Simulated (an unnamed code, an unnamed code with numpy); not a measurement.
# NaCl: the band gap under zero-point and thermal motion, part 3 of 5

Aim: by how much do lattice vibrations shift the gap of NaCl at 0 K and on heating?

unnamed code; DFT PBE, scalar-relativistic, plane waves, PAW.

So far, gap on the ground-state mesh (eV): 5.15 in steps 2, 3 and 6.

The database entry behind the starting cell differs from later determinations by our own check (an axis about 0.4 % short against later determinations), so it need not match the best structure at ambient conditions.

## (9) Phonons, k-mesh 8×8×8, q mesh 2×2×2

This step: DFT PBE, scalar-relativistic, plane waves, PAW (unnamed code).

Contents of input.yaml:

```yaml
crystal:
  lattice:
    - [0.0, 2.81, 2.81]
    - [2.81, 0.0, 2.81]
    - [2.81, 2.81, 0.0]
  atoms:
    - { symbol: Na, position: [0.0, 0.0, 0.0] }
    - { symbol: Cl, position: [0.5, 0.5, 0.5] }
kpoints:
  mp_grid: { grid: [8, 8, 8] }
hamiltonian:
  xc: pbe
scf:
  occupations: { method: fixed }
output:
  eigenvalues: true
phonons:
  method: dfpt
  qmesh: [2, 2, 2]
  temperatures: { t_max: 1000, t_step: 50 }
  qpath:
    path:
      - [[0.0, 0.0, 0.0], [0.5, 0.0, 0.5], [0.625, 0.25, 0.625]]
      - [[0.375, 0.375, 0.75], [0.0, 0.0, 0.0], [0.5, 0.5, 0.5], [0.5, 0.25, 0.75], [0.5, 0.0, 0.5]]
    npoints: 10
```

Launch:

```
> dft run input.yaml --threads 8 --pin off --max-ram 16384MiB --backend cpu --events-out ev --progress --plain --runs-dir out
```

Numbers of over 12 decimals in the logs are rounded to 6 here.

Log:

```text
[...]
Crystal: 2 atoms, lattice volume = 44.376 Å³
Basis set: ecut = 420 eV, 893 PW (Γ), exchange–correlation on 54×54×54 points (8 copies of the dense FFT grid, shifted against one another)
Bands: 12, of which v1, the nominal top of the filled ones, is band 8 counted from 1 (7 counted from 0)
Symmetry: 48 space group operations
k-points: 29 of 512
[...]
SCF iter   1: F=—  HF=-2569.549455 eV  |F-HF|=—  |Δ(HF+E_count)|=         —  Δρ=9.70e-4  dr2=5.85e-4  ethr=1.77e-3  ⟨swp⟩=5.0  Hψ=1768  notcnv=0  defer=48
[...]
SCF iter  10: F=-2569.549294 eV  HF=-2569.549294 eV  |F-HF|=4.55e-13  |Δ(HF+E_count)|=  6.37e-11  Δρ=1.47e-8  dr2=3.43e-14  ethr=1.00e-12  ⟨swp⟩=5.0  Hψ=1977  notcnv=0
SCF 1 converged in 10 iterations: F = -2569.549294 eV  dr2 = 3.43e-14
[...]
k-points: 59 of 512 (irreducible under 8 space group operations, time reversal used)
[...]
SCF iter   6: F=-2569.549294 eV  HF=-2569.549294 eV  |F-HF|=7.50e-11  |Δ(HF+E_count)|=  7.41e-11  Δρ=4.04e-7  dr2=9.48e-11  ethr=1.00e-12  ⟨swp⟩=3.3  Hψ=2800  notcnv=0
SCF 2 converged in 6 iterations: F = -2569.549294 eV  dr2 = 9.48e-11
[...]
SCF converged after 10 iterations
Free energy (F): -2569.549294 eV
[...]
Internal energy: -2569.549294 eV  (E = F + TS)
E sigma→0 (E₀):  -2569.549294 eV
Fermi energy:    1.186292 eV
[...]
--- Band table (eV; the first three rows and the last of 29) ---
  k-point 0: bands = [... 4 lower, -11.4940, 1.1863, 1.1863, 1.1863, 6.3353, 12.2295, 12.2295, 12.2295]
  k-point 1: bands = [... 4 lower, -11.4459, 0.8124, 1.1448, 1.1448, 6.8350, 11.7128, 12.4211, 12.4211]
  k-point 2: bands = [... 4 lower, -11.3267, 0.0739, 1.0478, 1.0478, 7.8095, 11.1868, 12.5116, 12.5116]
  k-point 28: bands = [... 4 lower, -11.0833, -0.0195, -0.0195, 0.4213, 10.0274, 10.8853, 10.8853, 12.5500]
--- Phonons (Γ-DFPT): 2 representative perturbations + reference (Σ response iterations 6) ---
  ASR residual: 5.150e-5 → 0.000e0 eV/Å²; symmetrization residual: 2.982e-6 eV/Å²
  ASR residual per site (eV/Å²): 3.49e-5 5.15e-5
  Γ frequencies (cm⁻¹): 0.00 0.00 0.00 167.73 167.73 167.73
  Unit cell's response to a homogeneous field, on a k mesh of 8×8×8: 1 representative field direction (Σ response iterations 7)
  ε∞ (high-frequency dielectric tensor):
        2.513322    -0.000000    -0.000000
        0.000000     2.513322    -0.000000
       -0.000000    -0.000000     2.513322
  ε⁰ (static dielectric tensor): not given — the deck does not say what the cell's rigid motions are, and on a molecule in a box or a wire the rigid rotations would enter the sum over the modes at Γ. For a crystal or a slab, whose only rigid motions are the translations, set phonons.rigid_motions: translations.
  Born effective charges Z* (e; rows j = field, columns β = displacement):
    site 0:
         1.09541    0.00000   -0.00000
         0.00000    1.09541    0.00000
         0.00000   -0.00000    1.09541
    site 1:
        -1.09541   -0.00000    0.00000
         0.00000   -1.09541   -0.00000
         0.00000    0.00000   -1.09541
  Z* charge neutrality: 2.644e-5 e pre-enforcement
[...]
optical modes at Γ without the LO–TO term, one row a degenerate level:
      ω (cm⁻¹)  modes    IR ((D/Å)²/amu)
        167.73      3             5.9552
  optical modes at Γ + LO–TO along q̂ = [1.0000, 0.0000, 0.0000]:
      ω (cm⁻¹)  modes    IR ((D/Å)²/amu)
        167.73      2             3.9701
        257.09      1             1.9851
  optical modes at Γ + LO–TO along q̂ = [0.0000, 1.0000, 0.0000]:
      ω (cm⁻¹)  modes    IR ((D/Å)²/amu)
        167.73      2             3.9701
        257.09      1             1.9851
  optical modes at Γ + LO–TO along q̂ = [0.0000, 0.0000, 1.0000]:
      ω (cm⁻¹)  modes    IR ((D/Å)²/amu)
        167.73      2             3.9701
        257.09      1             1.9851
--- Phonons (arbitrary-q DFPT): 3 irreducible q on the 2×2×2 mesh ---
  q = [0.0000, 0.0000, 0.0000] (star 1, of the zone-centre solve; hermiticity 4.13e-6, symmetrization 4.11e-12): -0.00 -0.00 0.00 167.73 167.73 167.73
  q = [0.0000, 0.0000, -0.5000] (star 4, 2 solved perturbations on 150 of 512 k-point pairs; hermiticity 1.83e-13, symmetrization 3.22e-12): 117.24 117.24 137.77 137.77 177.99 217.67
  q = [0.0000, -0.5000, -0.5000] (star 3, 4 solved perturbations in 308 linear systems a pass and spin channel, the states on 95 of 512 k-point pairs; hermiticity 2.22e-6, symmetrization 6.37e-13): 83.14 83.14 138.13 177.69 177.69 191.28
  sum rule: each row above includes the acoustic sum rule's correction from the zone centre's row sums; it moved no ω² by more than (0.64 cm⁻¹)²
  mesh force constants: q→R imaginary residual 3.13e-17; ASR residual 5.150e-5 → 0.000e0 eV/Å²; symmetrization residual 2.665e-15 eV/Å²
  interpolated dispersion: 63 rows × 6 modes
  density of states and harmonic sums: on the 20×20×20 q-mesh, interpolated from the force constants of a 2×2×2 supercell (with the dipole–dipole term)
  largest difference from the sums on the solved wave vectors: F 7.16e-2 eV, S 1.04e-4 and C_V 3.22e-5 eV/K
  zero-point energy: 0.053876 eV/cell   skipped modes (ω ≤ 0): 3   left out of the sums: 6.25e-5 of the cell's modes: C_V's classical limit lies that fraction below 3 k_B per atom; for a crystal, a wire or a layer, F and S can be off by more, and a phonons.interpolated_qmesh denser along its periods is the remedy for the sampling
```

Wall time 12 s (8 threads of Arm Neoverse N1, shared host); peak memory 0.59 GiB.

Numbers from this step:

| Quantity | Value |
| --- | --- |
| free energy | -2569.5493 eV |
| energy per atom | -1284.7746 eV |
| ε static absent | rigid_motions_undeclared |
| lowest on path | 0 cm⁻¹ |
| zero point energy | 0.05388 eV/cell |
| unstable on mesh | no |
| share imaginary | 0 |
| highest frequency | 256.4 cm⁻¹ |
| mean frequency | 144.9 cm⁻¹ |
| Debye temperature moment2 | 281 K, from the second moment of the spectrum |
| log mean frequency | 137.3 cm⁻¹ |
| gap on the ground-state mesh | 5.149 eV |
| direct gap on the ground-state mesh | 5.149 eV |

LO-TO term included. Phonon branches along the path, in cm⁻¹:

```csv
point,branch 1,branch 2,branch 3,branch 4,branch 5,branch 6
Γ,0,0,0,168,168,257
halfway,63,63,138,176,176,209
X,83,83,138,178,178,191
halfway,86,98,135,174,179,191
U,94,125,131,165,181,190
jump to K,94,125,131,165,181,190
halfway,73,98,130,141,179,228
Γ,0,0,0,168,168,257
halfway,74,74,112,158,158,245
L,117,117,138,138,178,218
halfway,110,112,148,154,177,198
W,114,114,137,152,187,187
halfway,93,106,131,170,181,190
X,83,83,138,178,178,191
```

The phonon branches as a text plot (rows in cm⁻¹):

```
    252 |***                      **********
    241 |   *                    *          **
    230 |    **                 *             **
    220 |                      *                ***
    209 |      *                                   ***
    198 |                    **                       *
    187 |       * *************                        **********
    177 |   ****************   *****            ********     ****
    166 |***     *      ***         ********   *            **
    155 |       * **       ****   **        **        ******
    145 |           *      **  ***            ***  ******
    134 |      *     **** *  ****            *   **      *** ****
    123 |                **                                 *
    112 |    **         *  ***** *          *   ************ *
    102 |              *   * ** *             **            ***
     91 |   *         * ***                * *                **
     80 |        *******       * ***                           **
     70 |       *               *         * *
     59 |  * ***                 ****      *
     48 |                         **     **
     37 |   *                       *
     27 | **                        **  **
     16 | *                          *  *
      5 |*                            **
         Γ           X  U|K            Γ         L        W     X
```

The phonon density of states has structure finer than the step of the table below, so its rows give means over 5 cm⁻¹, whole bins alone (the curve runs from 1 to 257 cm⁻¹). Peaks (cm⁻¹: height): 107.0: 0.0481, 117.0: 0.0634, 137.0: 0.0606, 159.0: 0.0595, 181.0: 0.0847, 189.0: 0.0749.

Tetrahedra on 20 20 20, mean over bins of 2 cm⁻¹. The phonon density of states by wavenumber; means over each step:

wavenumber (cm⁻¹), phonon density of states (1/cm⁻¹/cell) and a bar:
```
        5     0.0000 
       10     0.0001 
       15     0.0003 
       20     0.0006 
       25     0.0009 
       30     0.0014 #
       35     0.0020 #
       40     0.0027 #
       45     0.0036 #
       50     0.0046 ##
       55     0.0060 ##
       60     0.0076 ###
       65     0.0096 ####
       70     0.0123 #####
       75     0.0159 #######
       80     0.0223 #########
       85     0.0323 #############
       90     0.0353 ###############
       95     0.0370 ###############
      100     0.0387 ################
      105     0.0429 ##################
      110     0.0380 ################
      115     0.0532 ######################
      120     0.0428 ##################
      125     0.0162 #######
      130     0.0281 ############
      135     0.0522 ######################
      140     0.0514 #####################
      145     0.0386 ################
      150     0.0325 #############
      155     0.0424 ##################
      160     0.0563 #######################
      165     0.0505 #####################
      170     0.0571 ########################
      175     0.0710 ##############################
      180     0.0722 ##############################
      185     0.0419 #################
      190     0.0478 ####################
      195     0.0186 ########
      200     0.0156 ######
      205     0.0148 ######
      210     0.0144 ######
      215     0.0141 ######
      220     0.0119 #####
      225     0.0098 ####
      230     0.0085 ####
      235     0.0073 ###
      240     0.0062 ###
      245     0.0051 ##
      250     0.0037 ##
```

## (10) Reference at rest, 16 atoms

System of this step: NaCl. Symmetry: Fm-3m, No. 225, cubic system. Conventional cell: a = 5.620 Å, b = 5.620 Å, c = 5.620 Å, α = 90.00°, β = 90.00°, γ = 90.00°. Nearest to Na lie 6 Cl at 2.81 Å. Cl has 6 Na at 2.81 Å nearest. Farther neighbours and most contacts between anions are not listed.

Contents of input.yaml:

```yaml
crystal:
  lattice:
    - [0.0, 5.62, 5.62]
    - [5.62, 0.0, 5.62]
    - [5.62, 5.62, 0.0]
  atoms:
    - { symbol: Na, position: [0.0, 0.0, 0.0] }
    - { symbol: Na, position: [0.5, 0.0, 0.0] }
    - { symbol: Na, position: [0.0, 0.5, 0.0] }
    - { symbol: Na, position: [0.5, 0.5, 0.0] }
    - { symbol: Na, position: [0.0, 0.0, 0.5] }
    - { symbol: Na, position: [0.5, 0.0, 0.5] }
    - { symbol: Na, position: [0.0, 0.5, 0.5] }
    - { symbol: Na, position: [0.5, 0.5, 0.5] }
    - { symbol: Cl, position: [0.25, 0.25, 0.25] }
    - { symbol: Cl, position: [0.75, 0.25, 0.25] }
    - { symbol: Cl, position: [0.25, 0.75, 0.25] }
    - { symbol: Cl, position: [0.75, 0.75, 0.25] }
    - { symbol: Cl, position: [0.25, 0.25, 0.75] }
    - { symbol: Cl, position: [0.75, 0.25, 0.75] }
    - { symbol: Cl, position: [0.25, 0.75, 0.75] }
    - { symbol: Cl, position: [0.75, 0.75, 0.75] }
kpoints:
  mp_grid: { grid: [2, 2, 2] }
hamiltonian:
  xc: pbe
scf:
  occupations: { method: gaussian, width: 0.01 }
  n_extra_bands: 8
output:
  stress: true
  eigenvalues: true
  eigenstates: { kpoints: [[0.0, 0.0, 0.0], [0.0, 0.0, 0.0]] }
```

Log:

```text
[...]
Crystal: 16 atoms, lattice volume = 355.009 Å³
Basis set: ecut = 420 eV, 6879 PW (Γ)
Bands: 72, of which v1, the nominal top of the filled ones, is band 64 counted from 1 (63 counted from 0)
Symmetry: 384 space group operations
[...]
k-points: 3 of 8
[...]
0.000000       1.065847      -0.000000
       -0.000000      -0.000000       1.065847
  P = ⅓ Tr σ = 1.0658 GPa (10.658 kbar)
--- Band table (eV) ---
  k-point 0: bands = [... 60 lower, 0.9201, 1.1888, 1.1888, 1.1888, 6.3365, 8.4640, 8.4640, 8.4640, ... 4 higher]
  k-point 1: bands = [... 60 lower, 1.0503, 1.0503, 1.0503, 1.0503, 7.8109, 7.8109, 9.3656, 9.3656, ... 4 higher]
  k-point 2: bands = [... 60 lower, 0.9181, 0.9181, 0.9181, 0.9181, 8.3164, 8.3164, 9.4368, 9.4368, ... 4 higher]
[key lines of the parts left out:]
SCF converged after 7 iterations
Free energy (F): -20556.379895 eV
Fermi energy:    3.762674 eV
```

Wall time 2.3 s (8 threads); peak memory 0.7 GiB.

From the run's Fermi level; bands 1 to 64 are filled. Levels at the listed points:

```csv
k1,k2,k3,band 62 (eV),band 63 (eV),band 64 (eV),band 65 (eV),band 66 (eV),band 67 (eV)
0,0,0,-2.574,-2.574,-2.574,2.574,4.701,4.701
0,0,0,-2.574,-2.574,-2.574,2.574,4.701,4.701
```

The run ends at a pressure of 1.07 GPa.

## (11) Thermal line, sign 1

All modes are displaced at once by their r.m.s. amplitudes at 0 K with random signs.

Contents of input.yaml:

```yaml
crystal:
  lattice:
    - [0.0, 5.62, 5.62]
    - [5.62, 0.0, 5.62]
    - [5.62, 5.62, 0.0]
  atoms:
    - { symbol: Na, position: [0.0047264825, 0.0026318161, 0.0009933494] }
    - { symbol: Na, position: [0.5084503431, 0.00012033, -0.0104637855] }
    - { symbol: Na, position: [0.009590018, 0.494319462, 0.017625988] }
    - { symbol: Na, position: [0.503959461, 0.5073082496, -0.0094955407] }
    - { symbol: Na, position: [-0.0128917959, 0.0104069798, 0.5184224147] }
    - { symbol: Na, position: [0.4980190276, -0.0085121858, 0.5007453273] }
    - { symbol: Na, position: [-0.0049544238, 0.4967461602, 0.5082462615] }
    - { symbol: Na, position: [0.5136141176, 0.493203037, 0.492390569] }
    - { symbol: Cl, position: [0.2444816077, 0.2609728891, 0.2371130539] }
    - { symbol: Cl, position: [0.7411867106, 0.2499917484, 0.256217711] }
    - { symbol: Cl, position: [0.241440153, 0.7626518365, 0.2567232568] }
    - { symbol: Cl, position: [0.7738982657, 0.7429477342, 0.24733147] }
    - { symbol: Cl, position: [0.2558566911, 0.2510648243, 0.7371189928] }
    - { symbol: Cl, position: [0.7534600363, 0.2523557741, 0.7453926788] }
    - { symbol: Cl, position: [0.233971018, 0.7415729765, 0.7514505322] }
    - { symbol: Cl, position: [0.7424024307, 0.7408910983, 0.7566777904] }
kpoints:
  mp_grid: { grid: [2, 2, 2] }
hamiltonian:
  xc: pbe
scf:
  occupations: { method: gaussian, width: 0.01 }
  n_extra_bands: 8
output:
  stress: true
  eigenvalues: true
  eigenstates: { kpoints: [[0.0, 0.0, 0.0], [0.0, 0.0, 0.0]] }
```

Log:

```text
[...]
Crystal: 16 atoms, lattice volume = 355.009 Å³
Basis set: ecut = 420 eV, 6879 PW (Γ)
Bands: 72, of which v1, the nominal top of the filled ones, is band 64 counted from 1 (63 counted from 0)
Symmetry: 1 space group operations
[...]
k-points: 8
[...]
SCF iter   1: F=—  HF=-20556.159710 eV  |F-HF|=—  |Δ(HF+E_count)|=         —  Δρ=3.31e-4  dr2=2.94e-4  ethr=1.77e-3  ⟨swp⟩=7.8  Hψ=2119  notcnv=0
[...]
SCF iter   6: F=-20556.151290 eV  HF=-20556.151290 eV  |F-HF|=1.56e-8  |Δ(HF+E_count)|=   3.53e-8  Δρ=2.98e-6  dr2=2.90e-8  ethr=7.81e-11  ⟨swp⟩=8.6  Hψ=1998  notcnv=0
SCF 1 converged in 6 iterations: F = -20556.151290 eV  dr2 = 2.90e-8
[...]
SCF converged after 6 iterations
Free energy (F): -20556.151290 eV
[...]
Internal energy: -20556.151290 eV  (E = F + TS)
E sigma→0 (E₀):  -20556.151290 eV
Fermi energy:    3.787259 eV
[...]
--- Stress (GPa, compression-positive) ---
        1.346696      -0.033484      -0.011917
       -0.033484       1.457679      -0.056979
       -0.011917      -0.056979       1.262201
  P = ⅓ Tr σ = 1.3555 GPa (13.555 kbar)
--- Band table (eV; the first three rows and the last of 8) ---
  k-point 0: bands = [... 60 lower, 0.9687, 1.2234, 1.2401, 1.2527, 6.3218, 8.4404, 8.4427, 8.4581, ... 4 higher]
  k-point 1: bands = [... 60 lower, 1.0130, 1.0416, 1.1375, 1.1637, 7.7527, 7.8138, 9.1697, 9.2744, ... 4 higher]
  k-point 2: bands = [... 60 lower, 1.0306, 1.0614, 1.1192, 1.1470, 7.7601, 7.8110, 9.2120, 9.2780, ... 4 higher]
  k-point 7: bands = [... 60 lower, 0.9859, 1.0027, 1.1550, 1.1626, 7.7408, 7.8455, 9.2084, 9.2489, ... 4 higher]
```

The job ended after 4.7 s (8 threads; peak memory 1.1 GiB; 33 s of CPU time).

Numbers from this step:

```
free energy     : -20556.1513 eV
pressure        : 1.356 GPa
energy per atom : -1284.7595 eV
```

From the run's Fermi level; bands 1 to 64 are filled. Levels at the listed points:

| k1 | k2 | k3 | band 62 (eV) | band 63 (eV) | band 64 (eV) | band 65 (eV) | band 66 (eV) | band 67 (eV) |
| --- | --- | --- | --- | --- | --- | --- | --- | --- |
| 0 | 0 | 0 | -2.564 | -2.547 | -2.535 | 2.535 | 4.653 | 4.655 |
| 0 | 0 | 0 | -2.564 | -2.547 | -2.535 | 2.535 | 4.653 | 4.655 |

The run ends at a pressure of 1.36 GPa.

## (12) Displaced supercell, sign -1

The mirror configuration, which cancels the odd orders.

Contents of input.yaml:

```yaml
crystal:
  lattice:
    - [0.0, 5.62, 5.62]
    - [5.62, 0.0, 5.62]
    - [5.62, 5.62, 0.0]
  atoms:
    - { symbol: Na, position: [-0.0047264825, -0.0026318161, -0.0009933494] }
    - { symbol: Na, position: [0.4915496569, -0.00012033, 0.0104637855] }
    - { symbol: Na, position: [-0.009590018, 0.505680538, -0.017625988] }
    - { symbol: Na, position: [0.496040539, 0.4926917504, 0.0094955407] }
    - { symbol: Na, position: [0.0128917959, -0.0104069798, 0.4815775853] }
    - { symbol: Na, position: [0.5019809724, 0.0085121858, 0.4992546727] }
    - { symbol: Na, position: [0.0049544238, 0.5032538398, 0.4917537385] }
    - { symbol: Na, position: [0.4863858824, 0.506796963, 0.507609431] }
    - { symbol: Cl, position: [0.2555183923, 0.2390271109, 0.2628869461] }
    - { symbol: Cl, position: [0.7588132894, 0.2500082516, 0.243782289] }
    - { symbol: Cl, position: [0.258559847, 0.7373481635, 0.2432767432] }
    - { symbol: Cl, position: [0.7261017343, 0.7570522658, 0.25266853] }
    - { symbol: Cl, position: [0.2441433089, 0.2489351757, 0.7628810072] }
    - { symbol: Cl, position: [0.7465399637, 0.2476442259, 0.7546073212] }
    - { symbol: Cl, position: [0.266028982, 0.7584270235, 0.7485494678] }
    - { symbol: Cl, position: [0.7575975693, 0.7591089017, 0.7433222096] }
kpoints:
  mp_grid: { grid: [2, 2, 2] }
hamiltonian:
  xc: pbe
scf:
  occupations: { method: gaussian, width: 0.01 }
  n_extra_bands: 8
output:
  stress: true
  eigenvalues: true
  eigenstates: { kpoints: [[0.0, 0.0, 0.0], [0.0, 0.0, 0.0]] }
```

Log:

```text
[...]
Crystal: 16 atoms, lattice volume = 355.009 Å³
Basis set: ecut = 420 eV, 6879 PW (Γ)
Bands: 72, of which v1, the nominal top of the filled ones, is band 64 counted from 1 (63 counted from 0)
Symmetry: 1 space group operations
[...]
k-points: 8
[...]
k-point 0: bands = [... 60 lower, 0.9724, 1.2175, 1.2353, 1.2491, 6.3223, 8.4367, 8.4416, 8.4555, ... 4 higher]
  k-point 1: bands = [... 60 lower, 1.0083, 1.0504, 1.1295, 1.1532, 7.7540, 7.8124, 9.1647, 9.2449, ... 4 higher]
  k-point 2: bands = [... 60 lower, 1.0414, 1.0627, 1.1114, 1.1307, 7.7456, 7.8282, 9.1756, 9.2408, ... 4 higher]
  k-point 7: bands = [... 60 lower, 0.9648, 0.9763, 1.1604, 1.1693, 7.7463, 7.8378, 9.2014, 9.2437, ... 4 higher]
[key lines of the parts left out:]
SCF converged after 6 iterations
Free energy (F): -20556.186496 eV
Fermi energy:    3.785694 eV
P = ⅓ Tr σ = 1.3133 GPa (13.133 kbar)
```

Elapsed: 4.7 s, on 8 threads; peak memory 1.2 GiB.

Numbers from this step:

* free energy: -20556.1865 eV
* pressure: 1.313 GPa
* energy per atom: -1284.7617 eV

The run ends at a pressure of 1.31 GPa.

## (13) The gap's renormalisation, supercell 2×2×2

Each thermal configuration displaces all atoms of the supercell along all modes at once, with r.m.s. amplitudes and random signs, and is paired with its mirror image. A pair's edges are averaged and taken against the cell at rest. The pairs give the spread. Only the first pair of displaced runs is shown.

This step: DFT PBE, scalar-relativistic, plane waves, PAW (unnamed code with numpy post-processing).

This step gave:

- gap at rest: 5.148 eV
- modes left out: 0
- atoms: 16
- zero point renormalisation: -59.8 meV
- Fröhlich term left out: -317.8 meV at 0 K: isotropic Froehlich term of the waves longer than the supercell, not in the shifts above

Fixed cell; edges from the mean electrostatic potential; means over the degenerate sets; no Froehlich term for waves longer than the supercell; rows above 0 K are left out, by a rule for cells under 30 atoms. Renormalisation, by row:

| T (K) | pairs of lines | gap shift (meV) | standard error (meV) | valence edge (meV) | conduction edge (meV) | potential energy (meV/atom) | harmonic value (meV/atom) | pressure change (GPa) |
| --- | --- | --- | --- | --- | --- | --- | --- | --- |
| 0 | 6 | -59.8 | 1.1 | 46.2 | -13.6 | 13.17 | 12.94 | 0.27 |

[end of part 3 of 5]

[Launcher and loader lines and one remark on files are left out of these logs.]

[Logs are printed without paths, hosts, clocks, repeated set-up lines and the standing remarks that a program may print on its own settings, such as how far it seeks lower states.]

[Hosts, paths, dates, database ids (printed as entryN), source tags and the programs' standing remarks are cut or masked in the printed files.]
